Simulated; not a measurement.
# Magnetic state of VCl2O from several starts, part 2 of 2

Wanted: the moments of VCl2O and the energy of each order that was tried.

Plane-wave spin-polarised DFT; first run at PBEsol with U = 4.16 eV on V d; each input names its own settings.

So far, largest site moment (μB): step 2 (run 1 (ferro +)) 0.854; step 3 (start 2: antiferro q=(0,1/2,0) +−) 0.815.

## 4. Run 3 (antiferro q=(0,1/2,1/2) +−)

Level of this step: PBEsol with U = 4.16 eV on V d; plane-wave spin-polarised DFT, collinear, default PAW files, self-consistent single point.

The density is converged from the given moments; the state reached depends on that start.

To compare like with like, the orbital state of the lowest run so far is carried over.

This order needs a doubled cell of 8 atoms.

This run holds the same structure in another cell (c 7.067 → 3.503 Å, α 151.3 → 75.7°, β 42.5 → 104.3°).

input.yaml reads:

```yaml
crystal:
  lattice:
    - [-1.7515300293, 6.5864091729, 1.8697850539]
    - [3.5030600586, -13.1728183458, 3.7395701078]
    - [3.5030600586, 0.0, 0.0]
  atoms:
    - { symbol: V, position: [0.93799675, 0.468998375, 0.0], spin: 2.0 }
    - { symbol: V, position: [0.93799675, 0.968998375, 0.0], spin: -2.0 }
    - { symbol: Cl, position: [0.86982775, 0.060539125, 0.37437475] }
    - { symbol: Cl, position: [0.86982775, 0.560539125, 0.37437475] }
    - { symbol: Cl, position: [0.12107825, 0.934913875, 0.62562525] }
    - { symbol: Cl, position: [0.12107825, 0.434913875, 0.62562525] }
    - { symbol: O, position: [0.486412, 0.243206, 0.0] }
    - { symbol: O, position: [0.486412, 0.743206, 0.0] }
magnetization:
  spin_polarized: true
kpoints:
  mp_grid: { grid: [10, 5, 10] }
hamiltonian:
  xc: pbesol
  hubbard:
    occupation_matrices:
      a0_more:
        matrix:
          - [0.3712, 0.0, 0.0, 0.0065, 0.0]
          - [0.0, 0.3252, 0.0, 0.0, 0.0]
          - [0.0, 0.0, 0.3129, 0.0, 0.0]
          - [0.0065, 0.0, 0.0, 0.993, 0.0]
          - [0.0, 0.0, 0.0, 0.0, 0.3047]
      a0_less:
        matrix:
          - [0.3068, 0.0, 0.0, -0.0067, 0.0]
          - [0.0, 0.1908, 0.0, 0.0, 0.0]
          - [0.0, 0.0, 0.1875, 0.0, 0.0]
          - [-0.0067, 0.0, 0.0, 0.0487, 0.0]
          - [0.0, 0.0, 0.0, 0.0, 0.2432]
    sites:
      - { site: 0, l: d, u_eff: 4.16, starting_ns: [{ spin: up, occupation_matrix: a0_more }, { spin: down, occupation_matrix: a0_less }] }
      - { site: 1, l: d, u_eff: 4.16, starting_ns: [{ spin: up, occupation_matrix: a0_less }, { spin: down, occupation_matrix: a0_more }] }
scf:
  occupations: { method: fermi_dirac, width: 0.02 }
  lower_state_search: "off"
checkpoint:
  write: ground.run
  compress: false
  write_wavefunctions: false
  write_every: 100000
```

The run is started by

```console
$ dft run input.yaml --threads 2 --pin off --max-ram 5120MiB --backend cpu --events-out ev --progress --plain --runs-dir out
```

Numbers of over 12 decimals in the logs are rounded to 6 here.

Output:

```text
[...]
Crystal: 8 atoms, lattice volume = 172.563 Å³
Basis set: ecut = 420 eV, 3369 PW (Γ)
Bands: 43, of which v1, the nominal top of the filled ones, is band 33 counted from 1 (32 counted from 0)
Symmetry: 2 space group operations
[...]
k-points: 141 of 500 (time reversal used)
[...]
Starting moments: Σ|m| = 4 μB on 2 of 8 sites
[...]
Free energy (F): -11136.209914 eV
[...]
Internal energy: -11136.209914 eV  (E = F + TS)
E sigma→0 (E₀):  -11136.209914 eV
Fermi energy:    3.186456 eV
[...]
--- Specified on-site occupations, and those of the state reported ---
  electrons in the specified blocks: 6.5680 specified, 6.5624 found
[...]
Occupation matrices written to <dir>
[key lines of the parts left out:]
SCF converged after 16 iterations
Magnetization: 0.0000 μB (33.0000 up, 33.0000 down)
```

Elapsed: 90 s, on 2 threads of Arm Neoverse V1, shared host; peak memory 1.6 GiB; 3 min of CPU time.

Site moment by atom:

```tsv
atom	site moment (μB)
V1	0.829
V2	-0.829
Cl3	0.020
Cl4	-0.020
Cl5	0.020
Cl6	-0.020
O7	-0.135
O8	0.135
```

The run ends antiferromagnetic, with moments up to 0.829 μB, 1.70 meV an atom above the first run in free energy.

## 5. Start 4: antiferro q=(0,0,1/2) +−

The density is converged from the given moments; the state reached depends on that start.

To compare like with like, the orbital state of the lowest run so far is carried over.

The cell is doubled to 8 atoms to hold this order.

This run holds the same structure in another cell (b 14.134 → 7.067 Å, c 3.503 → 14.134 Å, α 75.7 → 151.3°, β 104.3 → 42.5°).

input.yaml, the sections that differ from step 4:

```yaml
crystal:
  lattice:
    - [-1.7515300293, 6.5864091729, 1.8697850539]
    - [1.7515300293, -6.5864091729, 1.8697850539]
    - [3.5030600586, 13.1728183458, -3.7395701078]
  atoms:
    - { symbol: V, position: [0.93799675, 0.93799675, 0.0], spin: 2.0 }
    - { symbol: V, position: [0.93799675, 0.93799675, 0.5], spin: -2.0 }
    - { symbol: Cl, position: [0.86982775, 0.495453, 0.187187375] }
    - { symbol: Cl, position: [0.86982775, 0.495453, 0.687187375] }
    - { symbol: Cl, position: [0.12107825, 0.495453, 0.312812625] }
    - { symbol: Cl, position: [0.12107825, 0.495453, 0.812812625] }
    - { symbol: O, position: [0.486412, 0.486412, 0.0] }
    - { symbol: O, position: [0.486412, 0.486412, 0.5] }
kpoints:
  mp_grid: { grid: [10, 10, 5] }
# magnetization, hamiltonian, scf, checkpoint: as in step 4
```

Output:

```text
[...]
Crystal: 8 atoms, lattice volume = 172.563 Å³
Basis set: ecut = 420 eV, 3379 PW (Γ), FFT grids on a1+a2, a2, 2a2+a3
Bands: 43, of which v1, the nominal top of the filled ones, is band 33 counted from 1 (32 counted from 0)
Symmetry: 2 space group operations
[...]
k-points: 141 of 500 (time reversal used)
[...]
Free energy (F): -11136.212244 eV
[...]
Internal energy: -11136.212244 eV  (E = F + TS)
E sigma→0 (E₀):  -11136.212244 eV
Fermi energy:    3.049574 eV
[...]
--- Specified on-site occupations, and those of the state reported ---
  electrons in the specified blocks: 6.5680 specified, 6.5662 found
[...]
Occupation matrices written to <dir>
[key lines of the parts left out:]
SCF converged after 16 iterations
Magnetization: 0.0000 μB (33.0000 up, 33.0000 down)
```

Wall time 95 s (2 threads); peak memory 1.6 GiB; 3.1 min of CPU time.

The run ends antiferromagnetic, with moments up to 0.830 μB, 1.41 meV an atom above the first run in free energy.

## 6. Energies of the orders

Lowest of the starts tried; no proof of the ground state. Ranking, by row:

```tsv
typed order	final state	order kept	energy over the lowest (meV an atom)	energy (meV a magnetic atom)	largest moment (μB)	net moment (μB a cell)	atoms
ferro +	ferromagnetic	yes	0	0	0.854	1	4
antiferro q=(0,0,1/2) +-	antiferromagnetic	yes	1.405	5.621	0.83	0	8
antiferro q=(0,1/2,1/2) +-	antiferromagnetic	yes	1.697	6.786	0.829	0	8
antiferro q=(0,1/2,0) +-	antiferromagnetic	yes	2.124	8.497	0.815	0	8
```

## 7. Do the couplings give these energies?

Couplings from a run on the lowest state (constrained moments), the nearest shells, then any above a tenth of the largest J:

```tsv
pair	distance (Å)	mean J (meV)	range within the shell (meV)
V–V	3.50	1.13	0
V–V	3.74	1.28	0
V–V	5.12	0.240	0
V–V	7.01	-0.170	0
V–V	7.07	0.00257	0
V–V	7.48	0.0364	0
V–V	7.94	0.0034	0
V–V	8.26	0.00776	0
```

With E = −Σ J e·e over ordered pairs, summed pair by pair out to 11.57 Å, the orders cost (meV a magnetic atom):

```tsv
typed order	self-consistent	from the couplings
ferro +	0.0	0.0
antiferro q=(0,0,1/2) +-	5.6	6.5
antiferro q=(0,1/2,1/2) +-	6.8	7.1
antiferro q=(0,1/2,0) +-	8.5	9.8
```

## 8. What came out

```
lowest state found                : ferromagnetic (typed ferro +)
largest site moment in that state : 0.854 μB
net moment a cell in that state   : 1 μB
next state                        : antiferromagnetic, 5.62 meV a magnetic atom higher
```

Of the runs that finished, the ferromagnetic state from the start «ferro +» lies lowest, with moments up to 0.854 μB, 5.6 meV a magnetic atom below the next, an antiferromagnetic state. The moments on V change by no more than 5 % between the orders, so they keep their size. The couplings rank the orders as the self-consistent runs do; the largest miss is 1.26 meV, on an order at 8.50 meV.

To bear in mind: Only 4 distinct end states were reached, which is no proof of the ground state: further patterns and wavevectors are not in the ranking. The cell is a computed entry of a database, at its computed volume; whether it is the phase that this substance takes at low temperature was not checked, so the results belong to this structure alone.

[Logs and program files are shortened in this print: banners, set-up blocks, solver, clock and traceback lines can be left out without a mark of their own.]

[Logs are printed without paths, hosts, clocks, repeated set-up lines and the standing remarks that a program may print on its own settings, such as how far it seeks lower states.]

[Hosts, paths, dates, database ids (printed as entryN), source tags and the programs' standing remarks are cut or masked in the printed files.]

[Where a cell is said to come from a database of computed structures, the database is the Materials Project.]
